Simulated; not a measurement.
# How strongly the parts of NbH2(331) slab with I (83 atoms) bind, part 2 of 3

How much energy holds the two parts of NbH2(331) slab with I (83 atoms) together, how does it fall off with distance, and how much does it hang on the functional?

Kohn-Sham DFT, PBE+D3(BJ), PAW (set soft_2, large core), plane waves.

The cell: 27 Nb, 54 H and 2 I. The main run has no spin polarisation. The levels lack spin–orbit coupling. 27 of the 83 atoms are held fixed where they were built.

So far. Step 2 (Single point at the start): The r.m.s. force at the start is 0.48 eV/Å. Step 3 (Relaxation): The relaxation converged after 20 steps, 2.74 eV below its start, with a largest force component of 0.042 eV/Å on the free atoms.

## Step 4: Single point at the relaxed geometry

The electronic structure is read at the final geometry, in a run of its own.

The input, input.yaml:

```yaml
crystal:
  lattice:
    - [9.67958, 0.0, 0.0]
    - [-1.61326, 7.03206, 0.0]
    - [0.0, 0.0, 27.73]
  atoms:
    - { symbol: Nb, position: [0.00064, 0.99076, 0.29808] }
    - { symbol: H, position: [0.85735, 0.14516, 0.28815] }
    - { symbol: H, position: [0.8013, 0.82931, 0.30591] }
    - { symbol: Nb, position: [0.8916, 0.35999, 0.33301] }
    - { symbol: H, position: [0.75191, 0.51264, 0.32601] }
    - { symbol: H, position: [0.69772, 0.19461, 0.34512] }
    [... 71 atom lines left out ...]
    - { symbol: H, position: [0.07074, 0.41214, 0.57056] }
    - { symbol: Nb, position: [0.15338, 0.91679, 0.58961] }
    - { symbol: H, position: [0.01065, 0.06573, 0.57809] }
    - { symbol: H, position: [0.29738, 0.77846, 0.61322] }
    - { symbol: I, position: [0.55133, 0.30004, 0.65047] }
    - { symbol: I, position: [0.99686, 0.02425, 0.67332] }
kpoints:
  mp_grid: { grid: [2, 2, 1] }
hamiltonian:
  xc: pbe
  dispersion: d3bj
  pseudopotentials: { kind: paw, core: large }
scf:
  occupations: { method: fermi_dirac, width: 0.05 }
output:
  forces: true
  populations: intrinsic
  dos:
    method: { smearing: { sigma: 0.15 } }
    de: 0.1
    projected: { site_lists: { H: [H], I: [I], Nb: [Nb], I_adsorbates: [81, 82] } }
  eigenvalues: true
  write_density: true
  write_potential: true
  volumetric_format: npy
```

The run is started by

```sh
> dft run input.yaml --threads 4 --pin off --max-ram 15872MiB --backend cpu --events-out ev --progress --plain --runs-dir out
```

Numbers of over 12 decimals in the logs are rounded to 6 here.

Output:

```text
[...]
Crystal: 83 atoms, lattice volume = 1887.509 Å³
Basis set: ecut = 420 eV, 36815 PW (Γ), exchange–correlation on 144×100×384 points (8 copies of the dense FFT grid, shifted against one another)
Bands: 293, of which v1, the nominal top of the filled ones, is band 210 counted from 1 (209 counted from 0)
Symmetry: 1 space group operations
[...]
k-points: 4
[...]
SCF iter   1: F=—  HF=-134178.719672 eV  |F-HF|=—  |Δ(HF+E_count)|=         —  Δρ=7.10e-2  dr2=1.86e2  ethr=3.10e-3  ⟨swp⟩=9.0  Hψ=5590  notcnv=0  defer=170
[...]
SCF iter  11: F=-134132.534557 eV  HF=-134132.534557 eV  |F-HF|=8.16e-8  |Δ(HF+E_count)|=   2.11e-7  Δρ=9.89e-7  dr2=2.90e-8  ethr=2.39e-11  ⟨swp⟩=28.2  Hψ=11525  notcnv=0
SCF 1 converged in 11 iterations: F = -134132.534557 eV  dr2 = 2.90e-8
[...]
WARN: The output density's exchange-correlation potential varies sharply where the density is thin. Do not read a vacuum level from v_tot or v_xc, or from such a field of the output density. On a cell that repeats whose density bears no net charge and no dipole along the vacuum's axis use v_es (v_loc + v_h of the components); [...]
SCF converged after 11 iterations
Free energy (F): -134132.534557 eV
[...]
Internal energy: -134132.272681 eV  (E = F + TS)
E sigma→0 (E₀):  -134132.403619 eV
Entropy (-TS):   -0.261877 eV (-3.155 meV/atom)
Fermi energy:    2.707570 eV
[...]
--- Forces (eV/Å), atoms counted from 1 ---
  atom   1  Nb    -0.15823545     0.64708172     1.95720456
  atom   2  H      0.18082648     0.09188795    -0.62115060
  atom   3  H      0.23197153     0.11531372    -0.37034826
  atom   4  Nb    -0.01274905    -0.87098455     1.24453811
  atom   5  H     -0.03764794     0.20236990    -0.25763309
  atom   6  H      0.12117082     0.14005194    -0.59708794
  atom   7  Nb     0.31053505    -0.59500525    -0.32887304
  atom   8  H      0.11295874     0.27367362    -0.32989916
  atom   9  H     -0.19471944     0.05407136    -0.51191877
  atom  10  Nb    -0.00151564    -0.00312629    -0.00055024
  atom  11  H      0.00098599    -0.00102882     0.00059126
  atom  12  H     -0.00169726    -0.00228494    -0.00007170
  atom  13  Nb    -0.00951279    -0.00119749     0.01027442
  atom  14  H     -0.00253665     0.00328049    -0.00113675
[...]
atom  82  I      0.00396254     0.01706345     0.04173126
  atom  83  I      0.01479072    -0.01002066    -0.01266644
  max |Σ_I F_I| component: 2.62e-5 eV/Å
--- Band table (eV) ---
[...]
--- intrinsic populations: 83 sites ---
  site symbol       q [e]
     0     Nb     12.6777
     1      H      1.1711
     2      H      1.1584
[...]
82      I      7.1310
  spilling = 0.000000 (of n_electrons = 419.000000)
```

Wall time 88 s (4 threads of Arm Neoverse V2, shared host); peak memory 9 GiB; 5.8 min of CPU time.

The program notes that the exchange-correlation potential is rough where the density is thin.

The longest force on a free atom is 0.045 eV/Å; the force values below include the held atoms.

Numbers from this run:

```
free energy                             : -134132.5346 eV
free energy per atom                    : -1616.0546 eV/atom
SCF cycles                              : 11
r.m.s. force component                  : 0.3096 eV/Å
longest force                           : 2.201 eV/Å
Fermi energy                            : 2.708 eV
levels partly filled by over 2 per cent : 26
```

Neighbours are counted within 2.43 Å (H-Nb), 3.55 Å (Nb-I), the cutoffs taken from the relaxation.

Length of the force by element and coordination:

```tsv
element	coordination	atoms	mean length of the force (eV/Å)	spread	least	most
H	all	54	0.171	0.246	0.0015	0.767
H	3	18	0.248	0.266	0.0022	0.767
H	4	36	0.132	0.225	0.0015	0.661
I	all	2	0.0336	0.0117	0.0219	0.0453
Nb	all	27	0.455	0.706	0.0035	2.20
Nb	6	3	2.04	0.137	1.87	2.20
Nb	7	8	0.506	0.626	0.0167	1.52
Nb	8	16	0.131	0.247	0.0035	0.747
```

Intrinsic-atomic-orbital charges by element and coordination:

```tsv
element	coordination	atoms	mean charge (e)	spread	least	most
H	all	54	-0.110	0.0314	-0.171	-0.0774
H	3	18	-0.152	0.0142	-0.171	-0.129
H	4	36	-0.0889	0.0073	-0.100	-0.0774
I	all	2	-0.140	0.0092	-0.149	-0.131
Nb	all	27	0.230	0.0684	0.149	0.361
Nb	6	3	0.313	0.0069	0.305	0.322
Nb	7	8	0.304	0.0279	0.281	0.361
Nb	8	16	0.178	0.0266	0.149	0.251
```

By region:

```tsv
region	atoms	mean length of the force (eV/Å)	net charge (e)
slab	81	0.266	0.28
I adsorbates	2	0.034	-0.28
```

States in the cell by windows of 1 eV, zero at the Fermi level; the larger projections on atomic orbitals stand beside the total:

```tsv
from (eV)	to (eV)	total	Nb d	H s	Nb s	I adsorbates
-14	-13	0.6	0.0	0.0	0.0	0.6
-13	-12	3.4	0.1	0.0	0.1	3.1
-12	-11	0.0	0.0	0.0	0.0	0.0
-11	-10	0.5	0.0	0.2	0.3	0.0
-10	-9	3.3	0.1	1.4	1.7	0.0
-9	-8	8.4	1.5	3.8	2.8	0.0
-8	-7	22.0	8.4	9.8	3.1	0.1
-7	-6	28.1	12.5	13.1	1.5	0.1
-6	-5	28.7	11.1	15.4	0.8	0.4
-5	-4	15.1	5.1	8.6	0.5	0.4
-4	-3	13.4	7.6	1.4	0.3	3.8
-3	-2	20.5	15.6	0.8	0.2	3.6
-2	-1	22.1	19.2	0.5	0.3	1.7
-1	0	37.7	35.7	0.5	0.6	0.5
0	1	35.6	32.6	0.8	1.0	0.4
1	2	40.7	37.1	1.2	1.0	0.4
2	3	39.7	35.2	1.5	1.3	0.5
3	4	25.9	15.8	4.6	2.0	0.2
```

The stored curve holds about 204 of the 419 electrons; the rest, give or take the few that broadening carries across the Fermi level, lie in deeper levels below its range.

The levels nearest the highest filled one (over half full), pooled over k-points and spins:

```tsv
level less the highest filled one (eV)	occupation
-0.0382	1.42
-0.0307	1.36
-0.0153	1.22
-0.0149	1.21
-0.002	1.09
0	1.07
0.0416	0.664
0.0499	0.593
0.0674	0.458
0.107	0.236
0.142	0.124
0.159	0.091
```

Planar average of the electrostatic potential energy along the normal, with the Fermi level as zero, after a running mean with a triangular window 4 Å wide at its base:

```tsv
height (Å)	potential energy (eV)
0.0	4.14
0.7	4.09
1.6	4.04
2.3	3.99
3.2	3.93
3.9	3.87
4.8	3.78
5.5	3.55
6.4	2.35
7.1	-0.09
7.9	-4.32
8.7	-7.39
9.4	-9.16
10.3	-9.85
11.0	-10.04
11.8	-10.15
12.6	-10.19
13.4	-10.17
14.2	-10.20
15.0	-9.97
15.7	-8.82
16.6	-5.88
17.3	-2.95
18.2	-0.21
18.9	1.49
19.6	2.90
20.5	4.10
21.2	4.49
22.1	4.52
22.8	4.48
23.7	4.42
24.4	4.37
25.3	4.31
26.0	4.26
26.9	4.20
27.6	4.15
```

Valence density in the cb plane at fractional x = 0.017, with atoms of Nb and H and I within 0.2 Å of it. It is the smooth field of the valence electrons, not physical close to the nuclei.

Values in e/Å³, 10 rows by 16 columns, each cell a mean:
```
0.0 0.0 0.0 0.0 0.0 1.7 3.0 0.5 0.4 0.3 0.4 0.4 0.1 0.2 0.3 0.4
0.0 0.0 0.0 0.0 0.0 0.2 0.4 0.4 0.4 0.1 0.2 0.3 0.1 0.2 0.3 0.2
0.0 0.0 0.0 0.0 0.0 0.0 0.1 0.3 0.5 0.2 0.2 0.4 0.2 0.3 0.4 0.1
0.0 0.0 0.0 0.0 0.0 0.0 0.1 0.2 0.5 0.2 0.3 0.3 0.4 0.8 0.2 0.0
0.0 0.0 0.0 0.0 0.0 0.0 0.2 0.3 0.2 0.3 0.5 0.2 0.4 0.7 0.1 0.0
0.0 0.0 0.0 0.0 0.0 0.0 0.2 0.3 0.1 0.2 0.4 0.2 0.2 0.4 0.1 0.0
0.0 0.0 0.0 0.0 0.0 0.0 0.2 0.3 0.1 0.2 0.6 0.4 0.8 0.3 0.1 0.0
0.0 0.0 0.0 0.0 0.0 0.1 0.2 0.8 0.5 0.9 0.5 1.5 4.1 0.5 0.1 0.1
0.0 0.0 0.0 0.0 0.0 0.3 0.7 0.6 2.0 4.0 0.5 1.1 3.3 0.6 0.3 0.3
0.0 0.0 0.0 0.0 0.0 2.0 3.5 0.4 1.5 3.2 0.6 0.6 0.4 0.6 0.5 0.4
```
Columns run along c (16.0 Å, from fractional 0.08 to 0.66 of the cell), rows up along b (7.2 Å). Atoms in or near the plane, at fractional coordinates: Nb at (0.30, 0.99), H at (0.47, 0.99), H at (0.35, 0.21), Nb at (0.41, 0.10), Nb at (0.52, 0.21), H at (0.58, 0.07).

Electrostatic potential energy in the cb plane at fractional x = 0.017, with atoms of Nb and H and I within 0.2 Å of it. With pseudopotentials it is smooth inside the atoms' cores, unlike the true potential.

Values in eV, 10 rows by 16 columns, each cell a mean:
```
  7   7   7   6   6   4 -18 -46  -8  -3  -4   1  -6   4   4   1
  7   7   7   6   6   5   0  -6   1  -3   4   3  -2   3   4   0
  7   7   7   7   6   6   5   5   2  -8   2   3  -2   1   0   1
  7   7   7   7   6   6   6   6   2  -7   1   1   2  -2 -17   0
  7   7   7   7   7   7   6   4   2   2   1  -8   2   0 -15   0
  7   7   7   7   7   7   6   2  -2   4   2  -6   2   3  -1   3
  7   7   7   7   7   7   6   3  -1   4   3  -5  -1 -14  -1   5
  7   7   7   7   7   6   6   4 -13  -3 -16  -4 -13 -50 -17   6
  7   7   7   7   6   5  -1 -12  -7 -18 -50 -14  -9 -45 -14  -2
  7   7   7   6   6   4 -21 -49  -9 -13 -46 -12 -11  -5  -3 -12
```
Columns run along c (16.0 Å, from fractional 0.04 to 0.62 of the cell; values clipped at the 3rd and 97th percentile), rows up along b (7.2 Å). Atoms in or near the plane, at fractional coordinates: Nb at (0.30, 0.99), H at (0.47, 0.99), H at (0.35, 0.21), Nb at (0.41, 0.10), Nb at (0.52, 0.21), H at (0.58, 0.07).

26 levels are partly filled, by over 2 % (on the run's k-points): no clear gap opens at this level. Mean intrinsic-atomic-orbital charges: H -0.11, I -0.14, Nb +0.23 e. Charges this small depend on the projection, at times even in sign. By these charges the region 'slab' has given 0.28 e to 'I adsorbates'; where the regions aren't neutral units, this includes their ionic charge. Within 0.4 eV of the Fermi level the largest share is Nb d (94 % of the projected weight). The potential slopes across the vacuum by 0.068 eV/Å: the slab bears a dipole, and with periodic images along the normal there is no flat vacuum level to read.

## Step 5: The lower part alone

The lower part (slab) is solved alone, atoms held, in the same cell.

input.yaml, as its differences from that of step 4:

```diff
@@ -12,3 +12,5 @@
     - { symbol: H, position: [0.69772, 0.19461, 0.34512] }
-    [... 71 atom lines left out ...]
+    [... 69 atom lines left out ...]
+    - { symbol: Nb, position: [0.26239, 0.58531, 0.55723] }
+    - { symbol: H, position: [0.11838, 0.7199, 0.54514] }
     - { symbol: H, position: [0.07074, 0.41214, 0.57056] }
@@ -17,4 +19,2 @@
     - { symbol: H, position: [0.29738, 0.77846, 0.61322] }
-    - { symbol: I, position: [0.55133, 0.30004, 0.65047] }
-    - { symbol: I, position: [0.99686, 0.02425, 0.67332] }
 kpoints:
@@ -29,7 +29,2 @@
   forces: true
-  populations: intrinsic
-  dos:
-    method: { smearing: { sigma: 0.15 } }
-    de: 0.1
-    projected: { site_lists: { H: [H], I: [I], Nb: [Nb], I_adsorbates: [81, 82] } }
   eigenvalues: true
```

Output:

```text
Warning: of Nb the run reads no dataset of the core that `hamiltonian.pseudopotentials.core` asks for: this build lists none beside the file that it uses, or the input names that file
[...]
Crystal: 81 atoms, lattice volume = 1887.509 Å³
Basis set: ecut = 420 eV, 36815 PW (Γ), exchange–correlation on 144×100×384 points (8 copies of the dense FFT grid, shifted against one another)
Bands: 284, of which v1, the nominal top of the filled ones, is band 203 counted from 1 (202 counted from 0)
Symmetry: 1 space group operations
[...]
k-points: 4
[...]
SCF iter   1: F=—  HF=-123792.374638 eV  |F-HF|=—  |Δ(HF+E_count)|=         —  Δρ=5.55e-3  dr2=3.35e0  ethr=1.77e-3  ⟨swp⟩=8.0  Hψ=4945  notcnv=0  defer=138
[...]
SCF iter   8: F=—  HF=-123792.272706 eV  |F-HF|=—  |Δ(HF+E_count)|=   6.28e-7  Δρ=1.69e-6  dr2=1.26e-7  ethr=2.83e-10  ⟨swp⟩=2.5  Hψ=1749  notcnv=0  defer=183
SCF iter   9: F=-123792.272706 eV  HF=-123792.272706 eV  |F-HF|=2.36e-8  |Δ(HF+E_count)|=   1.08e-7  Δρ=5.63e-7  dr2=1.31e-8  ethr=2.47e-11  ⟨swp⟩=25.0  Hψ=9705  notcnv=0
SCF 1 converged in 9 iterations: F = -123792.272706 eV  dr2 = 1.31e-8
[...]
SCF converged after 9 iterations
Free energy (F): -123792.272706 eV
[...]
Internal energy: -123792.013073 eV  (E = F + TS)
E sigma→0 (E₀):  -123792.142889 eV
Entropy (-TS):   -0.259633 eV (-3.205 meV/atom)
Fermi energy:    2.671953 eV
[...]
Σ components = -123792.272706   (vs F -123792.272706, Δ=0.00e0)
--- Forces (eV/Å), atoms counted from 1 ---
  atom   1  Nb    -0.16788338     0.61759109     1.95526290
  atom   2  H      0.17988699     0.09134660    -0.62029393
  atom   3  H      0.23013510     0.11424518    -0.36868674
  atom   4  Nb     0.02195746    -0.87150061     1.28083310
[...]
atom  81  H      0.00444841     0.00377426    -0.02342807
  max |Σ_I F_I| component: 1.77e-5 eV/Å
--- Band table (eV) ---
[...]
```

Elapsed: 58 s, on 4 threads; peak memory 8.6 GiB.

## Step 6: The upper part alone

The upper part (I adsorbates) is solved alone in the same way, with spin, in case cut bonds leave unpaired electrons.

input.yaml, the sections that differ from step 5:

```yaml
crystal:
  lattice:
    - [9.67958, 0.0, 0.0]
    - [-1.61326, 7.03206, 0.0]
    - [0.0, 0.0, 27.73]
  atoms:
    - { symbol: I, position: [0.55133, 0.30004, 0.65047], spin: 1.0 }
    - { symbol: I, position: [0.99686, 0.02425, 0.67332], spin: 1.0 }
magnetization:
  spin_polarized: true
scf:
  occupations: { method: fermi_dirac, width: 0.05 }
  lower_state_search: "off"
# kpoints, hamiltonian, output: as in step 5
```

Output:

```text
[...]
Crystal: 2 atoms, lattice volume = 1887.509 Å³
Basis set: ecut = 420 eV, 36815 PW (Γ), exchange–correlation on 144×100×384 points (8 copies of the dense FFT grid, shifted against one another)
Bands: 12, of which v1, the nominal top of the filled ones, is band 7 counted from 1 (6 counted from 0)
Symmetry: 2 space group operations
[...]
k-points: 4
[...]
Starting moments: Σ|m| = 2 μB on 2 of 2 sites
[...]
SCF iter   1: F=—  HF=-10332.986085 eV  |F-HF|=—  |Δ(HF+E_count)|=         —  Δρ=8.52e-4 (↑5.78e-4 ↓8.52e-4)  dr2=9.12e-3  dr2_m=7.40e-3  M=2.000 μB ∫|m|=2.000 μB  β_m=1.00  ethr=6.69e-5  ⟨swp⟩=3.2  Hψ=1040  notcnv=0
[...]
SCF iter  30: F=—  HF=-10333.159928 eV  |F-HF|=—  |Δ(HF+E_count)|=   3.62e-2  Δρ=2.81e-3 (↑2.37e-3 ↓2.81e-3)  dr2=6.13e-1  dr2_m=4.99e-3  M=2.000 μB ∫|m|=2.019 μB  β_m=0.30  ethr=6.52e-5  ⟨swp⟩=2.5  Hψ=184  notcnv=0
[...]
spin-set hold was let go at iteration 30 (at or past its limit, not by a criterion on the site moments or on the charge that they waited for): the magnetisation degrees of freedom join the quasi-Newton model from the next iteration; the mixer history was flushed
SCF iter  31: F=—  HF=-10333.006372 eV  |F-HF|=—  |Δ(HF+E_count)|=   1.54e-1  Δρ=1.40e-3 (↑1.40e-3 ↓1.32e-3)  dr2=1.72e-1  dr2_m=1.21e-3  M=2.000 μB ∫|m|=2.011 μB  β_m=0.46  ethr=6.52e-5  ⟨swp⟩=4.1  Hψ=272  notcnv=0
SCF iter  32: F=—  HF=-10332.962309 eV  |F-HF|=—  |Δ(HF+E_count)|=   4.41e-2  Δρ=1.41e-3 (↑2.73e-4 ↓1.41e-3)  dr2=3.14e-2  dr2_m=1.20e-2  M=1.998 μB ∫|m|=1.998 μB  β_m=0.43  ethr=6.52e-5  ⟨swp⟩=4.6  Hψ=335  notcnv=0
[...]
SCF iter  43: F=-10332.991737 eV  HF=-10332.991737 eV  |F-HF|=2.31e-10  |Δ(HF+E_count)|=   6.18e-8  Δρ=8.21e-7 (↑1.92e-7 ↓8.21e-7)  dr2=1.43e-8  dr2_m=3.68e-9  M=2.000 μB ∫|m|=2.000 μB  β_m=0.83  ethr=7.14e-10  ⟨swp⟩=11.6  Hψ=866  notcnv=0
SCF iter  44: F=-10332.991737 eV  HF=-10332.991737 eV  |F-HF|=1.51e-10  |Δ(HF+E_count)|=   4.02e-9  Δρ=2.31e-7 (↑7.67e-8 ↓2.31e-7)  dr2=1.12e-9  dr2_m=3.23e-10  M=2.000 μB ∫|m|=2.000 μB  ethr=1.02e-10  ⟨swp⟩=6.0  Hψ=615  notcnv=0
SCF 1 converged in 44 iterations: F = -10332.991737 eV  dr2 = 1.12e-9
[...]
SCF converged after 44 iterations
Magnetization: 2.0000 μB (8.0000 up, 6.0000 down)
Absolute magnetization: 2.0003 μB (∫|ρ↑−ρ↓|, with the PAW one-centre terms)
[...]
Per-site moments (μB) at R_I (Å): [(0.975902, 2.135305), (0.975902, 2.135305)]
Free energy (F): -10332.991737 eV
[...]
Internal energy: -10332.849935 eV  (E = F + TS)
E sigma→0 (E₀):  -10332.920836 eV
Entropy (-TS):   -0.141802 eV (-70.901 meV/atom)
Fermi energy:    -6.347724 eV
[...]
Σ components = -10332.991737   (vs F -10332.991737, Δ=0.00e0)
--- Forces (eV/Å), atoms counted from 1 ---
  atom   1  I      0.03948058    -0.04920822     0.02320869
  atom   2  I     -0.03948058     0.04920822    -0.02320869
  max |Σ_I F_I| component: 0.00e0 eV/Å
--- Band table (eV; the first three rows and the last of 8) ---
  k-point 0 ↑: bands = [... 3 lower, -7.0207, -6.9907, -6.9800, -6.9471, -6.9392, -0.9039, 0.2059, 0.4329, ... 1 higher]
[...]
```

Wall time 13 s (4 threads); peak memory 1.7 GiB.

Notices of the run: spin hold released.

The whole (-134132.535 eV) less the lower (-123792.273 eV) and the upper part (-10332.992 eV) leaves -7.270 eV.

## Step 7: Upper part moved by +0.3 Å

Moving the upper part rigidly maps the well in which it sits.

The input, input.yaml:

```yaml
crystal:
  lattice:
    - [9.67958, 0.0, 0.0]
    - [-1.61326, 7.03206, 0.0]
    - [0.0, 0.0, 27.73]
  atoms:
    - { symbol: Nb, position: [0.00064, 0.99076, 0.29808] }
    - { symbol: H, position: [0.85735, 0.14516, 0.28815] }
    - { symbol: H, position: [0.8013, 0.82931, 0.30591] }
    - { symbol: Nb, position: [0.8916, 0.35999, 0.33301] }
    - { symbol: H, position: [0.75191, 0.51264, 0.32601] }
    - { symbol: H, position: [0.69772, 0.19461, 0.34512] }
    [... 71 atom lines left out ...]
    - { symbol: H, position: [0.07074, 0.41214, 0.57056] }
    - { symbol: Nb, position: [0.15338, 0.91679, 0.58961] }
    - { symbol: H, position: [0.01065, 0.06573, 0.57809] }
    - { symbol: H, position: [0.29738, 0.77846, 0.61322] }
    - { symbol: I, position: [0.55133, 0.30004, 0.66129] }
    - { symbol: I, position: [0.99686, 0.02425, 0.68414] }
kpoints:
  mp_grid: { grid: [2, 2, 1] }
hamiltonian:
  xc: pbe
  dispersion: d3bj
  pseudopotentials: { kind: paw, core: large }
scf:
  occupations: { method: fermi_dirac, width: 0.05 }
output:
  forces: true
  eigenvalues: true
```

Output:

```text
[...]
Crystal: 83 atoms, lattice volume = 1887.509 Å³
Basis set: ecut = 420 eV, 36815 PW (Γ), exchange–correlation on 144×100×384 points (8 copies of the dense FFT grid, shifted against one another)
Bands: 293, of which v1, the nominal top of the filled ones, is band 210 counted from 1 (209 counted from 0)
Symmetry: 1 space group operations
[...]
k-points: 4
[...]
SCF iter   1: F=—  HF=-134178.413858 eV  |F-HF|=—  |Δ(HF+E_count)|=         —  Δρ=7.13e-2  dr2=1.85e2  ethr=3.10e-3  ⟨swp⟩=9.0  Hψ=5781  notcnv=0  defer=121
[...]
SCF iter  10: F=—  HF=-134132.167548 eV  |F-HF|=—  |Δ(HF+E_count)|=   2.60e-6  Δρ=3.29e-6  dr2=3.85e-7  ethr=9.91e-10  ⟨swp⟩=2.2  Hψ=1562  notcnv=0  defer=192
SCF iter  11: F=-134132.167548 eV  HF=-134132.167548 eV  |F-HF|=8.39e-8  |Δ(HF+E_count)|=   2.22e-7  Δρ=1.15e-6  dr2=4.67e-8  ethr=2.39e-11  ⟨swp⟩=21.8  Hψ=7155  notcnv=0
SCF 1 converged in 11 iterations: F = -134132.167548 eV  dr2 = 4.67e-8
[...]
SCF converged after 11 iterations
Free energy (F): -134132.167548 eV
[...]
Internal energy: -134131.901194 eV  (E = F + TS)
E sigma→0 (E₀):  -134132.034371 eV
Entropy (-TS):   -0.266354 eV (-3.209 meV/atom)
Fermi energy:    2.563072 eV
[...]
Σ components = -134132.167548   (vs F -134132.167548, Δ=0.00e0)
--- Forces (eV/Å), atoms counted from 1 ---
  atom   1  Nb    -0.15730460     0.64182401     1.94954049
  atom   2  H      0.18118413     0.09110464    -0.62138710
  atom   3  H      0.23201952     0.11531153    -0.37208100
  atom   4  Nb    -0.00679480    -0.87524254     1.24945292
[...]
atom  83  I     -0.00034601    -0.31837455    -1.29370170
  max |Σ_I F_I| component: 1.16e-5 eV/Å
--- Band table (eV) ---
[...]
```

Run time: 57 s. Hardware: 4 threads; peak memory 9 GiB; 3.7 min of CPU time.

Upper part moved by +0.3 Å: the energy stands 0.367 eV above that of the reference.

## Step 8: Upper part moved by -0.3 Å

Another point of the curve.

Input and log are left out; they have the form of those shown for this kind of step.

It took 57 s on 4 threads of Arm Neoverse V2, shared host; peak memory 9 GiB.

Upper part moved by -0.3 Å: the energy stands 0.595 eV above that of the reference.

(Part 2 of 3 ends here.)

[Logs are printed without paths, hosts, clocks, repeated set-up lines and the standing remarks that a program may print on its own settings, such as how far it seeks lower states.]

[Hosts, paths, dates, database ids (printed as entryN), source tags and the programs' standing remarks are cut or masked in the printed files.]
